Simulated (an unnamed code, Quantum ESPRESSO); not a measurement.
# RbH (Fm-3m): Raman and infrared activity

Aim: Raman and infrared lines of RbH (Fm-3m).

Calculated with Quantum ESPRESSO 8.0 development, patched; DFT LDA, scalar-relativistic, plane waves, PseudoDojo norm-conserving pseudopotentials.

The database entry behind the starting cell differs from later determinations by our own check (0.1 to 0.3 % short, probably kX units), so it need not match the best structure at ambient conditions.

### Step 1. Starting point

It takes space group Fm-3m (No. 225, cubic). Conventional cell: a = 6.037 Å, b = 6.037 Å, c = 6.037 Å, α = 90.00°, β = 90.00°, γ = 90.00°. Nearest to Rb lie 6 H at 3.02 Å. Nearest to H lie 6 Rb at 3.02 Å. Farther neighbours are not listed.

Structure file:

```cif
data_structure
_symmetry_space_group_name_H-M 'P 1'
_symmetry_Int_Tables_number 1
_cell_length_a 4.2688
_cell_length_b 4.2688
_cell_length_c 4.2688
_cell_angle_alpha 60.000
_cell_angle_beta 60.000
_cell_angle_gamma 60.000
_cell_volume 55.01
loop_
_atom_site_label
_atom_site_type_symbol
_atom_site_fract_x
_atom_site_fract_y
_atom_site_fract_z
_atom_site_occupancy
Rb1 Rb 0.00000 0.00000 0.00000 1
H2 H 0.50000 0.50000 0.50000 1
```

### Step 2. A first look

A cheap run with smearing and empty bands tells whether the crystal has a gap, which decides between fixed occupations and smearing later on.

Contents of probe.in:

```
&CONTROL
  calculation = 'scf'
  prefix      = 'x'
  outdir      = './tmp'
  pseudo_dir  = './pseudo'
  tprnfor     = .true.
  tstress     = .true.
  verbosity   = 'high'
/
&SYSTEM
  ibrav       = 0
  nat         = 2
  ntyp        = 2
  ecutwfc     = 74.0
  occupations = 'smearing'
  smearing    = 'gaussian'
  degauss     = 0.01
/
&ELECTRONS
  conv_thr         = 1.0d-07
  mixing_beta      = 0.7
  electron_maxstep = 100
/
ATOMIC_SPECIES
 Rb     85.4678  Rb.upf
 H       1.0080  H.upf
CELL_PARAMETERS angstrom
    -3.018500000    0.000000000    3.018500000
     0.000000000    3.018500000    3.018500000
    -3.018500000    3.018500000    0.000000000
ATOMIC_POSITIONS crystal
 Rb     0.000000000   0.000000000   0.000000000
 H      0.500000000   0.500000000   0.500000000
K_POINTS automatic
 6 6 6 0 0 0
```

The run is started by

```sh
> OMP_NUM_THREADS=1 mpirun -n 2 pw.x -nk 2 -in probe.in > probe.out
```

Log:

```text
[banners, grids, parts of the stress and lines that vanish by symmetry left out]
Program PWSCF v.8.0dev
     Message from routine setup:
     using ibrav=0 with symmetry is DISCOURAGED, use correct ibrav instead
[...]
kinetic-energy cutoff     =      74.0000  Ry
     charge density cutoff     =     296.0000  Ry
     scf convergence threshold =      1.0E-07
[...]
Exchange-correlation= SLA-PW-NOGX-NOGC
                           (   1   4   0   0   0   0   0)
[...]
48 Sym. Ops., with inversion, found
[...]
(     0          1          0      )
                  (     0          0          1      )
[...]
(  0.0000000  1.0000000  0.0000000 )
                  (  0.0000000  0.0000000  1.0000000 )
[...]
(     1          0         -1      )
                  (     0          0         -1      )
[...]
(  0.0000000 -1.0000000  0.0000000 )
[...]
(     0          1         -1      )
                  (     0          1          0      )
[...]
( -1.0000000  0.0000000  0.0000000 )
                  (  0.0000000  1.0000000  0.0000000 )
[...]
number of k points=    16  Gaussian smearing, width (Ry)=  0.0100
[...]
End of self-consistent calculation
[...]
the Fermi energy is     3.0640 ev
!    total energy              =     -55.39178303 Ry
[...]
convergence has been achieved in   5 iterations
[...]
atom    1 type  1   force =    -0.00000000    0.00000000   -0.00000000
     atom    2 type  2   force =    -0.00000000   -0.00000000   -0.00000000
[...]
Total force =     0.000000     Total SCF correction =     0.000000
[...]
total   stress  (Ry/bohr**3)                   (kbar)     P=      -14.78
[...]
XML data file, charge density, pseudopotentials, collected wavefunctions

   JOB DONE.
```

It took 4.1 s on 2 MPI ranks of Intel Xeon Platinum 8488C (Sapphire Rapids), shared host; 6.8 s of CPU time.

This step gave:

```
volume per atom   : 27.50 Å³
pressure          : -1.478 GPa
gap on the k-mesh : 2.535 eV
```

A gap of 2.5 eV opens on this mesh, so the crystal is taken as an insulator; the start stands at -1.5 GPa.

### Step 3. Relaxing the cell and atoms

The relaxation runs at a cutoff a fifth above that of the response, since stress converges more slowly with the basis than frequencies do. Forces and stress are brought to rest with tight thresholds.

Contents of relax.in:

```
&CONTROL
  calculation   = 'vc-relax'
  prefix        = 'x'
  outdir        = './tmp'
  pseudo_dir    = './pseudo'
  tprnfor       = .true.
  tstress       = .true.
  forc_conv_thr = 2.0d-05
  etot_conv_thr = 1.0d-07
  nstep         = 40
/
&SYSTEM
  ibrav       = 0
  nat         = 2
  ntyp        = 2
  ecutwfc     = 89
  occupations = 'fixed'
  nbnd        = 7
/
&ELECTRONS
  conv_thr         = 1.0d-11
  mixing_beta      = 0.7
  electron_maxstep = 100
/
&IONS
/
&CELL
  press_conv_thr = 0.2
/
ATOMIC_SPECIES
 Rb     85.4678  Rb.upf
 H       1.0080  H.upf
CELL_PARAMETERS angstrom
    -3.018500000    0.000000000    3.018500000
     0.000000000    3.018500000    3.018500000
    -3.018500000    3.018500000    0.000000000
ATOMIC_POSITIONS crystal
 Rb     0.000000000   0.000000000   0.000000000
 H      0.500000000   0.500000000   0.500000000
K_POINTS automatic
 6 6 6 0 0 0
```

The run is started by

```sh
> OMP_NUM_THREADS=1 mpirun -n 2 pw.x -nk 2 -in relax.in > relax.out
```

Log:

```text
[banners, grids, parts of the stress and lines that vanish by symmetry left out]
[banner, memory and clock lines left out]
Program PWSCF v.8.0dev

[...]
kinetic-energy cutoff     =      89.0000  Ry
     charge density cutoff     =     356.0000  Ry
     scf convergence threshold =      1.0E-11
[...]
energy convergence thresh.=      1.0E-07
     force convergence thresh. =      2.0E-05
     press convergence thresh. =      2.0E-01
     Exchange-correlation= SLA-PW-NOGX-NOGC
                           (   1   4   0   0   0   0   0)
[...]
48 Sym. Ops., with inversion, found
[...]
number of k points=    16
[...]
End of self-consistent calculation
[...]
highest occupied, lowest unoccupied level (ev):     1.9994    4.5352
!    total energy              =     -55.39181167 Ry
[...]
convergence has been achieved in  11 iterations
[...]
atom    1 type  1   force =    -0.00000000   -0.00000000   -0.00000000
     atom    2 type  2   force =    -0.00000000   -0.00000000   -0.00000000
     Total force =     0.000000     Total SCF correction =     0.000000
[...]
total   stress  (Ry/bohr**3)                   (kbar)     P=      -14.70
[...]
number of bfgs steps    =   0
[...]
CELL_PARAMETERS (angstrom)
[...]
ATOMIC_POSITIONS (crystal)
Rb              -0.0000000000       -0.0000000000        0.0000000000
H                0.5000000000        0.5000000000        0.5000000000
[...]
New effective cutoffs (rho, wfc):  357.29   89.42
[...]
End of self-consistent calculation
[...]
highest occupied, lowest unoccupied level (ev):     2.0511    4.5823
!    total energy              =     -55.39208287 Ry
[...]
convergence has been achieved in   5 iterations
[...]
atom    1 type  1   force =    -0.00000000   -0.00000000    0.00000000
     atom    2 type  2   force =     0.00000000    0.00000000   -0.00000000
     Total force =     0.000000     Total SCF correction =     0.000000
[...]
total   stress  (Ry/bohr**3)                   (kbar)     P=      -14.04
[...]
number of bfgs steps    =   1
[...]
WARNING: bfgs curvature condition failed, Theta= 0.842
[...]
CELL_PARAMETERS (angstrom)
[...]
ATOMIC_POSITIONS (crystal)
Rb               0.0000000000       -0.0000000000        0.0000000000
H                0.5000000000        0.5000000000        0.5000000000
[...]
New effective cutoffs (rho, wfc):  359.99   90.10
[...]
End of self-consistent calculation
[...]
highest occupied, lowest unoccupied level (ev):     2.1300    4.6538
!    total energy              =     -55.39246314 Ry
[...]
convergence has been achieved in   7 iterations
[...]
atom    1 type  1   force =     0.00000000    0.00000000   -0.00000000
     atom    2 type  2   force =    -0.00000000   -0.00000000    0.00000000
     Total force =     0.000000     Total SCF correction =     0.000000
[...]
total   stress  (Ry/bohr**3)                   (kbar)     P=      -12.99
[...]
number of bfgs steps    =   2
[...]
CELL_PARAMETERS (angstrom)
[...]
ATOMIC_POSITIONS (crystal)
[...]
New effective cutoffs (rho, wfc):  364.10   91.13
[...]
End of self-consistent calculation
[...]
New effective cutoffs (rho, wfc):  380.15   95.15
[...]
highest occupied, lowest unoccupied level (ev):     2.7402    5.1950
!    total energy              =     -55.39415087 Ry
[...]
convergence has been achieved in   8 iterations
[...]
atom    1 type  1   force =    -0.00000000   -0.00000000   -0.00000000
     atom    2 type  2   force =     0.00000000    0.00000000    0.00000000
     Total force =     0.000000     Total SCF correction =     0.000000
[...]
total   stress  (Ry/bohr**3)                   (kbar)     P=       -3.73
[...]
number of bfgs steps    =   5
[...]
New effective cutoffs (rho, wfc):  387.63   97.02
[...]
highest occupied, lowest unoccupied level (ev):     2.9761    5.3992
!    total energy              =     -55.39426395 Ry
[...]
convergence has been achieved in   8 iterations
[...]
atom    1 type  1   force =     0.00000000    0.00000000   -0.00000000
     atom    2 type  2   force =     0.00000000    0.00000000    0.00000000
     Total force =     0.000000     Total SCF correction =     0.000000
[...]
total   stress  (Ry/bohr**3)                   (kbar)     P=        0.39
[...]
number of bfgs steps    =   6
[...]
New effective cutoffs (rho, wfc):  386.93   96.84
[...]
highest occupied, lowest unoccupied level (ev):     2.9536    5.3798
!    total energy              =     -55.39426509 Ry
[...]
convergence has been achieved in   6 iterations
[...]
atom    1 type  1   force =    -0.00000000    0.00000000   -0.00000000
     atom    2 type  2   force =     0.00000000   -0.00000000    0.00000000
     Total force =     0.000000     Total SCF correction =     0.000000
[...]
total   stress  (Ry/bohr**3)                   (kbar)     P=       -0.02
[...]
number of bfgs steps    =   7
[...]
CELL_PARAMETERS (angstrom)
[...]
ATOMIC_POSITIONS (crystal)
[...]
New effective cutoffs (rho, wfc):  386.95   96.85
[...]
End of self-consistent calculation
[...]
highest occupied, lowest unoccupied level (ev):     2.9544    5.3805
!    total energy              =     -55.39426509 Ry
[...]
convergence has been achieved in   3 iterations
[...]
atom    1 type  1   force =     0.00000000    0.00000000    0.00000000
     atom    2 type  2   force =     0.00000000    0.00000000    0.00000000
     Total force =     0.000000     Total SCF correction =     0.000000
[...]
total   stress  (Ry/bohr**3)                   (kbar)     P=        0.00
[...]
bfgs converged in   9 scf cycles and   8 bfgs steps
[...]
End of BFGS Geometry Optimization
     Final enthalpy           =     -55.3942650921 Ry
     File ./tmp/x.bfgs deleted, as requested
[...]
CELL_PARAMETERS (angstrom)
[...]
ATOMIC_POSITIONS (crystal)
Rb              -0.0000000000       -0.0000000000        0.0000000000
H                0.5000000000        0.5000000000        0.5000000000
[...]
Final scf calculation at the relaxed structure.
[...]
kinetic-energy cutoff     =      89.0000  Ry
     charge density cutoff     =     356.0000  Ry
     scf convergence threshold =      1.0E-13
[...]
press convergence thresh. =      2.0E-01
     Exchange-correlation= SLA-PW-NOGX-NOGC
                           (   1   4   0   0   0   0   0)
[...]
48 Sym. Ops., with inversion, found
[...]
number of k points=    16
[...]
End of self-consistent calculation
[...]
highest occupied, lowest unoccupied level (ev):     2.9544    5.3805
!    total energy              =     -55.39426258 Ry
[...]
convergence has been achieved in  12 iterations
[...]
atom    1 type  1   force =    -0.00000000   -0.00000000   -0.00000000
     atom    2 type  2   force =     0.00000000    0.00000000    0.00000000
     Total force =     0.000000     Total SCF correction =     0.000000
[...]
total   stress  (Ry/bohr**3)                   (kbar)     P=       -0.01
[...]
XML data file, charge density, pseudopotentials, collected wavefunctions
```

Wall time 33 s (2 MPI ranks); 64 s of CPU time.

Step by step:

```tsv
step	energy less that of the first step (eV)	largest force (eV/Å)	pressure (GPa)	volume (Å³)
1	0.0000	0.0000	-1.47	55.01
2	-0.0037	0.0000	-1.40	54.59
3	-0.0089	0.0000	-1.30	53.98
4	-0.0158	0.0000	-1.13	53.07
5	-0.0242	0.0000	-0.85	51.72
6	-0.0318	0.0000	-0.37	49.74
7	-0.0334	0.0000	0.04	48.31
8	-0.0334	0.0000	0.00	48.44
9	-0.0334	0.0000	0.00	48.44
10	-0.0333	0.0000	0.00	48.44
```

```tsv
conventional cell, symmetrised	before	after	change
a (Å)	6.037	5.787	-4.1 %
b (Å)	6.037	5.787	-4.1 %
c (Å)	6.037	5.787	-4.1 %
volume (Å³/atom)	27.50	24.22	-11.9 %
```

Final coordinates:

```
CELL_PARAMETERS angstrom
-2.89325 0.00000 2.89325
0.00000 2.89325 2.89325
-2.89325 2.89325 0.00000
ATOMIC_POSITIONS crystal
Rb 0.00000 0.00000 0.00000
H 0.50000 0.50000 0.50000
```

The last row of the table of steps is pw.x's closing run on a basis chosen anew for the final cell, so its energy can jump.

Read from the output:

```
volume per atom   : 24.22 Å³
pressure          : -0.001 GPa
gap on the k-mesh : 2.426 eV
```

The volume changes by -11.9 % from the cell with which this run began.

### Step 4. Ground state

Perturbation theory inherits every error of the wavefunctions, so the threshold is set near the limit of the arithmetic. With a gap, occupations are fixed, which also allows the response to an electric field.

Contents of scf.in:

```
&CONTROL
  calculation = 'scf'
  prefix      = 'x'
  outdir      = './tmp'
  pseudo_dir  = './pseudo'
  tprnfor     = .true.
  tstress     = .true.
/
&SYSTEM
  ibrav       = 0
  nat         = 2
  ntyp        = 2
  ecutwfc     = 74.0
  occupations = 'fixed'
  nbnd        = 7
/
&ELECTRONS
  conv_thr         = 1.0d-12
  mixing_beta      = 0.7
  electron_maxstep = 100
/
ATOMIC_SPECIES
 Rb     85.4678  Rb.upf
 H       1.0080  H.upf
CELL_PARAMETERS angstrom
    -2.893252130    0.000000000    2.893252130
     0.000000000    2.893252130    2.893252130
    -2.893252130    2.893252130    0.000000000
ATOMIC_POSITIONS crystal
 Rb     0.000000000   0.000000000   0.000000000
 H      0.500000000   0.500000000   0.500000000
K_POINTS automatic
 8 8 8 0 0 0
```

The run is started by

```sh
> OMP_NUM_THREADS=1 mpirun -n 2 pw.x -nk 2 -in scf.in > scf.out
```

Log:

```text
[banners, grids, parts of the stress and lines that vanish by symmetry left out]
[banner, memory and clock lines left out]
Program PWSCF v.8.0dev

[...]
kinetic-energy cutoff     =      74.0000  Ry
     charge density cutoff     =     296.0000  Ry
     scf convergence threshold =      1.0E-12
[...]
Exchange-correlation= SLA-PW-NOGX-NOGC
                           (   1   4   0   0   0   0   0)
[...]
48 Sym. Ops., with inversion, found
[...]
number of k points=    29
[...]
c_bands:  1 eigenvalues not converged
[...]
End of self-consistent calculation
[...]
highest occupied, lowest unoccupied level (ev):     2.9543    5.3805
!    total energy              =     -55.39423827 Ry
[...]
convergence has been achieved in  10 iterations
[...]
atom    1 type  1   force =     0.00000000    0.00000000    0.00000000
     atom    2 type  2   force =     0.00000000    0.00000000    0.00000000
     Total force =     0.000000     Total SCF correction =     0.000000
[...]
total   stress  (Ry/bohr**3)                   (kbar)     P=       -0.08
[...]
XML data file, charge density, pseudopotentials, collected wavefunctions
```

Elapsed: 7.3 s, on 2 MPI ranks; 13 s of CPU time.

This step gave:

- pressure: -0.008 GPa

The cell stands at -0.008 GPa, close enough for phonons.

[end of part 1 of 3]

[Host names and launcher messages were left out of these logs when they were recorded.]

[Logs are printed without paths, hosts, clocks, repeated set-up lines and the standing remarks that a program may print on its own settings, such as how far it seeks lower states.]

[Hosts, paths, dates, database ids (printed as entryN), source tags and the programs' standing remarks are cut or masked in the printed files.]
